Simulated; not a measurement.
# From HSE06 to G0W0: GeSb2Te4 (R3m), part 2 of 2

How far does one-shot GW move the HSE06 gap of GeSb2Te4 (R3m)?

HSE06, then G0W0 on it, plane waves, PAW. Known limits of the many-body steps: finite bands, screening cutoff and k mesh; no spin-orbit coupling in G0W0; large ε∞ on the G0W0 mesh.

So far. Step 2 (HSE06 levels on the mesh and at listed points): Over mesh and listed points the gap is 0.390 eV, from k = (0.500, 0.500, 0.500) to k = (0.533, 0.467, 0.500). The least direct gap found is 0.456 eV, at k = (0.500, 0.500, 0.500). On the 4×4×4 mesh alone the same run gives 0.456 eV, so that mesh misses an edge of HSE06: 0.456 − 0.390 = +0.066 eV. The program's warnings for this run: metallic iterate.

In doubt: masses and optical values from hybrid runs of this build are listed as unsure (step 3), which bears on the screening that GW takes from such a start.

### Step 3. One-shot GW

G0W0 replaces the xc potential by a self-energy built once from the orbitals of the start. Levels are corrected in the window of bands that the input names, at points of the mesh.

This step: G0W0 on HSE06, plane waves, PAW; PAW set soft_1.

The input, input.yaml:

```yaml
crystal:
  lattice:
    - [2.1547300807, 1.2440339921, 13.8970814052]
    - [-2.1547300807, 1.2440339921, 13.8970814052]
    - [0.0, -2.4880679842, 13.8970814052]
  atoms:
    - { symbol: Ge, position: [0.570457, 0.570457, 0.570457] }
    - { symbol: Sb, position: [0.426528, 0.426528, 0.426528] }
    - { symbol: Sb, position: [0.997988, 0.997988, 0.997988] }
    - { symbol: Te, position: [0.86977, 0.86977, 0.86977] }
    - { symbol: Te, position: [0.134165, 0.134165, 0.134165] }
    - { symbol: Te, position: [0.71137, 0.71137, 0.71137] }
    - { symbol: Te, position: [0.289721, 0.289721, 0.289721] }
kpoints:
  mp_grid: { grid: [4, 4, 4] }
hamiltonian:
  xc: hse06
  pseudopotentials: { kind: paw, paw: { folder: soft_1 } }
scf:
  occupations: { method: fixed }
gw:
  n_empty_bands: 477
  ecut_chi: 96
  qp_bands: [v2, c2]
  qp_kpoints: band_edges
  screening: { model: contour_deformation }
```

The run is started by

```
$ dft run input.yaml --threads 2 --pin off --max-ram 73728MiB --backend cuda --events-out ev --progress --plain --runs-dir out --devices 1 --max-vram 13GiB
```

Numbers of over 12 decimals in the logs are rounded to 6 here.

What it wrote:

```text
GPUs: using 1 of 1 available (devices: 1).
[...]
GPU FFT provider: cuFFT
GPU libraries: cuBLAS 13.8.2, cuFFT 12.4.0, cuSOLVER 12.3.4
Crystal: 7 atoms, lattice volume = 223.512 Å³
Basis set: ecut = 420 eV, 4337 PW (Γ)
Bands: 65, of which v1, the nominal top of the filled ones, is band 54 counted from 1 (53 counted from 0)
Symmetry: 6 space group operations
[...]
k-points: 13 of 64 (time reversal used)
[...]
GPU buffer pool allocated for 884736 grid points (all kernels)
[...]
SCF iter   1: F=—  HF=-45185.173281 eV  |F-HF|=—  |Δ(HF+E_count)|=         —  Δρ=1.47e-2  dr2=1.88e0  ethr=1.00e-1  ⟨swp⟩=8.4  Hψ=2372  notcnv=0
[...]
SCF iter  10: F=-45185.161299 eV  HF=-45185.161301 eV  |F-HF|=1.85e-6  |Δ(HF+E_count)|=   1.39e-6  Δρ=4.11e-5  dr2=3.64e-6  ethr=2.54e-8  ⟨swp⟩=3.1  Hψ=2085  notcnv=0
SCF 1 stopped early in 10 iterations: F = -45185.161299 eV  dr2 = 3.64e-6
[...]
GPU FFT provider: cuFFT
GPU libraries: cuBLAS 13.8.2, cuFFT 12.4.0, cuSOLVER 12.3.4
[...]
GPU buffer pool allocated for 884736 grid points (all kernels)
[...]
Frozen-core exchange: fock
SCF iter   1: F=—  HF=-45211.813478 eV  |F-HF|=—  |Δ(HF+E_count)|=         —  Δρ=4.61e-3  dr2=9.56e-2  ethr=3.37e-8  ⟨swp⟩=9.7  Hψ=5143  notcnv=0
[...]
SCF iter   8: F=-45211.808895 eV  HF=-45211.808902 eV  |F-HF|=6.83e-6  |Δ(HF+E_count)|=   2.16e-5  Δρ=4.30e-5  dr2=1.45e-5  ethr=3.37e-8  ⟨swp⟩=3.3  Hψ=2186  notcnv=0
SCF 2 stopped early in 8 iterations: F = -45211.808895 eV  dr2 = 1.45e-5
hybrid outer 1: dexx = +2.418e-2 eV, tail = 1.69e-4 eV
GPU FFT provider: cuFFT
GPU libraries: cuBLAS 13.8.2, cuFFT 12.4.0, cuSOLVER 12.3.4
GPU buffer pool allocated for 884736 grid points (all kernels)
[...]
Frozen-core exchange: fock
SCF iter   1: F=—  HF=-45211.808107 eV  |F-HF|=—  |Δ(HF+E_count)|=         —  Δρ=4.47e-5  dr2=6.39e-6  ethr=7.82e-7  ⟨swp⟩=2.8  Hψ=1891  notcnv=0
[...]
SCF iter   6: F=-45211.808111 eV  HF=-45211.808111 eV  |F-HF|=1.53e-8  |Δ(HF+E_count)|=   5.56e-8  Δρ=3.33e-6  dr2=3.61e-8  ethr=2.19e-11  ⟨swp⟩=3.0  Hψ=3871  notcnv=0
SCF 3 converged in 6 iterations: F = -45211.808111 eV  dr2 = 3.61e-8
[...]
NSCF: frozen V_eff on 13 k-points
Exchange-term sweep: 0 of 13 (spin, k) points
Exchange-term sweep: 1 of 13 (spin, k) points
Exchange-term sweep: 2 of 13 (spin, k) points
Exchange-term sweep: 3 of 13 (spin, k) points
Exchange-term sweep: 4 of 13 (spin, k) points
Exchange-term sweep: 5 of 13 (spin, k) points
Exchange-term sweep: 6 of 13 (spin, k) points
Exchange-term sweep: 7 of 13 (spin, k) points
Exchange-term sweep: 8 of 13 (spin, k) points
Exchange-term sweep: 9 of 13 (spin, k) points
Exchange-term sweep: 10 of 13 (spin, k) points
Exchange-term sweep: 11 of 13 (spin, k) points
Exchange-term sweep: 12 of 13 (spin, k) points
Exchange-term sweep: 13 of 13 (spin, k) points
G₀W₀ screening: q 1/13
[... further progress lines ...]
[...]
Free energy (F): -45211.808111 eV
Frozen-core exchange: fock
[...]
Internal energy: -45211.808111 eV  (E = F + TS)
E sigma→0 (E₀):  -45211.808111 eV
Fermi energy:    8.753601 eV
[...]
--- Band table (eV; the first three rows and the last of 13) ---
  k-point 0: bands = [... 50 lower, 7.0952, 7.0952, 7.7040, 8.6096, 9.3143, 9.3143, 9.3331, 10.2585, ... 1 higher]
  k-point 1: bands = [... 50 lower, 6.7438, 7.0844, 7.7403, 8.0292, 9.8408, 9.8624, 10.3060, 10.9312, ... 1 higher]
  k-point 2: bands = [... 50 lower, 6.6500, 6.7784, 7.1548, 7.5149, 9.6271, 9.8683, 10.0866, 10.8806, ... 1 higher]
  k-point 12: bands = [... 50 lower, 7.2098, 7.2098, 7.3835, 8.7536, 9.2093, 9.2093, 9.2213, 10.4100, ... 1 higher]
  guard bands above this table: 6 of the run's 65 bands. The solve was not asked for them (output.publish_guard_bands: true or output.eigenvalues: true publishes all)
--- G₀W₀: contour deformation, 8 samples at zero and on the imaginary axis and 1 off it, 64 q-points, 477 empty bands' worth ---
  eigenvalues of the whole cell's RPA ε∞ on this k-mesh (on a slab, of 1 + 4πα/V) = 29.3251, 37.7316, 37.7316; static W/v taken at q = 0 is -0.020079
  bands read: the sum over 531 bands ends inside a degenerate multiplet in 1 slot, whose members it reads at an even weight; the widest, k=7: bands 531 to 532 (counted from 1) at 1/2 each
  gw.qp_kpoints: band_edges: 10 of 13 stored k-points solved, in 1 pass; an edge of the gap read off the rows below is read off those points alone
    valence top: of the k-points left out ik 3 came nearest to being solved in a further pass, in band 54 (counted from 1, as in the quasiparticle table): it holds the edge there only if its correction is more favourable than any solved in that band by at least 0.591 eV; those differ by 0.042 eV
    conduction bottom: of the k-points left out ik 3 came nearest to being solved in a further pass, in band 55 (counted from 1, as in the quasiparticle table): it holds the edge there only if its correction is more favourable than any solved in that band by at least 0.455 eV; those differ by 0.049 eV
    ik  band        ε_KS         Σx   Σc(E_QP)       V_xc       Z   E_QP_lin       E_QP  E_QP is
     0    53      7.7040   -14.2653     0.0974   -14.1752  0.7617     7.7114     7.7114  root
     0    54      8.6096   -13.4268    -0.2947   -13.6754  0.7576     8.5635     8.5636  root
     0    55      9.3143    -9.9009    -2.9640   -12.8066  0.7517     9.2562     9.2560  root
     0    56      9.3143    -9.9009    -2.9640   -12.8066  0.7517     9.2562     9.2560  root
     1    53      7.7403   -14.2933     0.4744   -13.8159  0.7497     7.7372     7.7373  root
     1    54      8.0292   -13.7769     0.3577   -13.4063  0.7504     8.0152     8.0161  root
     1    55      9.8408   -10.3927    -3.0608   -13.3871  0.7346     9.7754     9.7745  root
     1    56      9.8624   -10.1706    -3.0709   -13.1787  0.7476     9.7998     9.7996  root
     2    53      7.1548   -14.2865     0.9074   -13.3965  0.7426     7.1721     7.1721  root
     2    54      7.5149   -14.0439     0.3501   -13.6895  0.7472     7.5106     7.5106  root
     2    55      9.6271    -9.1099    -2.9337   -11.9368  0.7696     9.5206     9.5203  root
     2    56      9.8683    -9.5930    -3.2095   -12.7087  0.7365     9.7761     9.7745  root
     6    53      7.0185   -15.1605     1.1755   -14.0232  0.7398     7.0565     7.0567  root
     6    54      8.1067   -14.1344     0.1804   -13.9431  0.7574     8.0958     8.0958  root
     6    55      9.2584    -9.5412    -2.8634   -12.3187  0.7703     9.1727     9.1725  root
     6    56      9.7512    -9.6610    -3.0263   -12.6118  0.7575     9.6760     9.6758  root
     7    53      7.5789   -14.4695     0.2496   -14.2332  0.7556     7.5923     7.5923  root
     7    54      8.6793   -13.1558    -0.4940   -13.6072  0.7604     8.6368     8.6368  root
     7    55      9.2586    -9.8235    -2.9431   -12.7083  0.7543     9.2005     9.2003  root
     7    56      9.2586    -9.8235    -2.9431   -12.7083  0.7543     9.2005     9.2003  root
     8    53      7.3759   -14.2422     0.7649   -13.4866  0.7327     7.3853     7.3852  root
     8    54      8.4448   -13.9711     0.0207   -13.9327  0.7583     8.4272     8.4272  root
     8    55      9.5300   -10.3694    -2.8490   -13.1517  0.7626     9.4635     9.4633  root
     8    56      9.7431    -9.9611    -3.0381   -12.9334  0.7529     9.6774     9.6772  root
     9    53      6.9089   -15.0935     1.2289   -13.9082  0.7336     6.9524     6.9525  root
     9    54      7.7841   -13.8549     0.2419   -13.6018  0.7404     7.7729     7.7729  root
     9    55      9.5693    -9.7371    -2.9582   -12.6102  0.7493     9.4851     9.4841  root
     9    56      9.9019    -9.8176    -3.0841   -12.8260  0.7503     9.8264     9.8261  root
    10    53      7.3305   -14.5790     0.8017   -13.7973  0.7437     7.3507     7.3506  root
    10    54      8.4302   -14.5054     0.0671   -14.4316  0.7577     8.4235     8.4235  root
    10    55      9.5006    -9.7903    -2.9060   -12.6155  0.7637     9.4200     9.4197  root
    10    56      9.7989    -9.9025    -3.0827   -12.9140  0.7509     9.7279     9.7276  root
    11    53      7.7619   -14.7598     0.5182   -14.2533  0.7550     7.7736     7.7736  root
    11    54      8.0198   -14.7226     0.4692   -14.2488  0.7555     8.0152     8.0152  root
    11    55      9.7842    -9.4905    -3.0057   -12.4012  0.7634     9.6896     9.6892  root
    11    56      9.8797    -9.3846    -3.1507   -12.4410  0.7633     9.7856     9.7852  root
    12    53      7.3835   -14.7319     0.4880   -14.2679  0.7419     7.4074     7.4075  root
    12    54      8.7536   -12.8785    -0.6895   -13.5302  0.7628     8.7158     8.7159  root
    12    55      9.2093    -9.7621    -2.9257   -12.6296  0.7563     9.1512     9.1511  root
    12    56      9.2093    -9.7621    -2.9257   -12.6296  0.7563     9.1512     9.1511  root
```

The job ended after 4.2 min (1 × NVIDIA H100 80GB HBM3 (shared by 6 runs) with 2 threads of AMD EPYC 7R13 (Zen 3), shared host; peak memory 3.6 GiB; 5.4 min of CPU time).

Numbers from this step:

- bands summed: 531
- RPA ε∞ on this mesh (eigenvalues): 29.33, 37.73, 37.73
- plane waves in the screening matrix: 479
- q-points in the mesh: 64
- G0W0 gap over the corrected points: 0.4352 eV
- k of the valence top: -0.5, -0.5, -0.5
- k of the conduction bottom: -0.5, -0.5, -0.5
- starting gap on the mesh: 0.4556 eV
- Z at the valence top: 0.7628
- Z at the conduction bottom: 0.7563
- least direct G0W0 gap over the corrected points: 0.4352 eV

Over 10 of 13 irreducible mesh points the G0W0 gap is 0.435 eV, direct, at k = (-0.500, -0.500, -0.500). The HSE06 gap of this run on the mesh is 0.456 eV. The two states that bound the G0W0 gap lie that far apart at the start, so the correction of the gap is 0.435 − 0.456 = −0.021 eV. The program's warnings for this run: metallic iterate.

Labels follow the order of the start: v1 is the top filled band, c1 the lowest empty one; levels that stay degenerate share a row, the window can cut a multiplet, doubted levels are not marked in this list, bands outside the window were not corrected, and the list may be a part of the corrected levels. The levels before and after the correction (eV, zero at the valence-band top of each column):

|  | conduction bottom | valence top |
| --- | --- | --- |
| HSE06 | 0.46 | 0.00 |
| G0W0 | 0.44 | 0.00 |

|  | level | occupation | energy (eV) |
| --- | --- | --- | --- |
| HSE06 | (-0.5 -0.5 -0.5) v2 | 2 | -1.370 |
| HSE06 | (-0.5 -0.5 -0.5) v1 | 2 | 0.000 |
| HSE06 | (-0.5 -0.5 -0.5) c1-c2 | 0 | 0.456 |
| G0W0 | (-0.5 -0.5 -0.5) v2 | 2 | -1.308 |
| G0W0 | (-0.5 -0.5 -0.5) v1 | 2 | 0.000 |
| G0W0 | (-0.5 -0.5 -0.5) c1-c2 | 0 | 0.435 |

The parts of the quasiparticle energy for the two states that bound the G0W0 gap, in eV on the run's own scale (QP = start + Σx + Σc − Vxc, with Σc at the quasiparticle energy):

| edge | k | band | start | Σx | Σc | Vxc | Z | QP |
| --- | --- | --- | --- | --- | --- | --- | --- | --- |
| valence top | (-0.500, -0.500, -0.500) | 54 | 8.754 | −12.879 | −0.690 | −13.530 | 0.763 | 8.716 |
| conduction bottom | (-0.500, -0.500, -0.500) | 55 | 9.209 | −9.762 | −2.926 | −12.630 | 0.756 | 9.151 |

For a hybrid start, Vxc holds its share of exact exchange.

### Step 4. Side by side

Each gap is the least one over the points named; times are wall times on shared hosts, not benchmarks. A G0W0 time includes the run's own self-consistent start. Runs with listed points see these and the mesh alone, so an edge that moves elsewhere is missed. Symmetry makes (0.500, 0.500, 0.500) and (-0.500, -0.500, -0.500) one point.

| level | mesh | files, cutoff | bands summed, screening | points | gap (eV) | valence top | conduction bottom | least direct gap (eV) | time |
| --- | --- | --- | --- | --- | --- | --- | --- | --- | --- |
| HSE06 | 4×4×4 | soft_1 PAW, 420 eV | - | mesh and listed points | 0.390 | (0.500, 0.500, 0.500) | (0.533, 0.467, 0.500) | 0.456 | 88 s |
| G0W0@HSE06 | 4×4×4 | soft_1 PAW, 420 eV | 531, 96 eV | 10 of 13 irreducible mesh points | 0.435 | (-0.500, -0.500, -0.500) | (-0.500, -0.500, -0.500) | 0.435 | 4.2 min |

### Step 5. What came out

- HSE06 gap over mesh and listed points: 0.390 eV, from k = (0.500, 0.500, 0.500) to k = (0.533, 0.467, 0.500)
- G0W0@HSE06 gap over 10 of 13 irreducible mesh points: 0.435 eV, direct, at k = (-0.500, -0.500, -0.500)
- GW settings: 4×4×4 mesh, 477 empty bands, screening to 96 eV, PAW set soft_1 files
- known limits: finite bands, screening cutoff and k mesh; no spin-orbit coupling in G0W0; large ε∞ on the G0W0 mesh

In words: Over 10 of 13 irreducible mesh points the G0W0 gap is 0.435 eV, direct, at k = (-0.500, -0.500, -0.500). The HSE06 gap of this run on the mesh is 0.456 eV. The two states that bound the G0W0 gap lie that far apart at the start, so the correction of the gap is 0.435 − 0.456 = −0.021 eV. The valence state moves by 8.716 − 8.754 = −0.038 eV and the conduction state by 9.151 − 9.209 = −0.058 eV, on the run's own scale; how far single levels stand from their limit in bands is not shown. Over mesh and listed points, HSE06 puts the conduction bottom at k = (0.533, 0.467, 0.500), where no G0W0 correction was computed. The G0W0 gap over the whole zone is therefore not known from this run; at its settings it can only be equal to or under the 0.435 eV found, and no correction is carried over from another point. For the start itself the gap is 0.390 eV over mesh and listed points and 0.456 eV on the mesh of the G0W0 run. No second run with other bands and screening cutoff is shown, so the distance to the basis limit is not known. On another start, G0W0@PBE runs of this series (4×4×4 mesh, soft_1 PAW; not shown as steps) give 0.395 eV with 222 bands and 48 eV, 0.431 eV with 531 bands and 96 eV and 0.449 eV with 1081 bands and 160 eV. G0W0 on other starts in this series, not shown as steps and not all at these settings: 0.431 eV on PBE (4×4×4, soft_1 PAW, 531 bands, 96 eV). Two runs of this series at another level, not shown as steps, test spin-orbit coupling. PBE+SOC against PBE: 0.022 − 0.285 = −0.263 eV. Mesh, set of files and cutoff are the same, but the valence top and conduction bottom lie at other k points, so this need not be the shift of one pair of states. The spin-orbit run sees mesh and listed points alone, so its gap is an upper bound: the coupling can move an edge off these points, the more so as this crystal has no centre of inversion, and the change over the zone, its sign included where it is small, is not known. The order of the bands was not checked, so with a gap cut this far they may have crossed. What spin-orbit coupling does to the G0W0 levels was not computed, so no sum with the G0W0 gap is formed. For the G0W0 step: the program's warnings for this run: metallic iterate. The G0W0 runs are scalar-relativistic. The largest eigenvalue of the RPA ε∞ is large: 38 in G0W0@HSE06 (4×4×4, 531 bands). A coarse mesh can overstate it where a direct gap is narrow; the runs shown don't test that. No pair of G0W0 runs that differ in the mesh alone is shown (4×4×4 is a supercell whose nearest images lie 17 Å apart), so the error from the mesh is not known here. G0W0 is shown with one set of atomic data (soft_1 PAW), so the error from the files is not known here.

[Paths, hosts, dates, memory and timing lines, banners, echoed tables and standing remarks are left out of the program output.]

[Logs are printed without paths, hosts, clocks, repeated set-up lines and the standing remarks that a program may print on its own settings, such as how far it seeks lower states.]

[Runs of the session that timed out or met a known fault of the program may be left out.]

[Cells called generated may have been cut or substituted from an entry of the Crystallography Open Database or the Materials Project.]

[Hosts, paths, dates, database ids (printed as entryN), source tags and the programs' standing remarks are cut or masked in the printed files.]

[Where an RPA ε∞ is given, it is that of the G0W0 mesh and is not shown converged in it. Names of k-points follow the symmetry that the program found, which can be lower than the space group named. Band edges on a path are those of the sampled points; other points can move an edge, and change direct to indirect where valleys lie close.]

[Hybrid gaps are those of their k-mesh and are not shown converged in it.]
